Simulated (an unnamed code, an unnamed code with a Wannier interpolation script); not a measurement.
An input for the unnamed code (CaMg2Bi2 (P-3m1)):

```yaml
crystal:
  lattice:
    - [4.73, 0.0, 0.0]
    - [-2.365, 4.0963001599, 0.0]
    - [0.0, 0.0, 7.68]
  atoms:
    - { symbol: Ca, position: [0.0, 0.0, 0.0] }
    - { symbol: Mg, position: [0.3333333333, 0.6666666667, 0.6299] }
    - { symbol: Mg, position: [0.6666666667, 0.3333333333, 0.3701] }
    - { symbol: Bi, position: [0.3333333333, 0.6666666667, 0.2422] }
    - { symbol: Bi, position: [0.6666666667, 0.3333333333, 0.7578] }
kpoints:
  mp_grid: { grid: [3, 3, 1] }
hamiltonian:
  xc: lda
scf:
  occupations: { method: fixed }
gw:
  n_empty_bands: 559
  ecut_chi: 140.0
  qp_bands: [v6, c2]
  screening: { model: contour_deformation }
```

```sh
dft run input.yaml --threads 4 --pin off --max-ram 18432MiB --backend cpu --events-out ev --progress --plain --runs-dir out
```

How long will it take on 4 threads of Arm Neoverse V2, shared host, and how much memory?

It took 32 s; on shared hardware allow 16 s to 65 s. Peak host memory was 1.8 GiB. The sizes that set the cost: 2875 plane waves a state, 3 irreducible k points, 589 bands summed, 573 plane waves in the screening and 7 SCF cycles.

The screening grows as filled bands × empty bands × pairs of k points, times the square of the screening basis for the matrix.

[Paths, hosts, dates, memory and timing lines, banners, echoed tables and standing remarks are left out of the program output.]

[Logs are printed without paths, hosts, clocks, repeated set-up lines and the standing remarks that a program may print on its own settings, such as how far it seeks lower states.]

[Runs of the session that timed out or met a known fault of the program may be left out.]

[Hosts, paths, dates, database ids (printed as entryN), source tags and the programs' standing remarks are cut or masked in the printed files.]
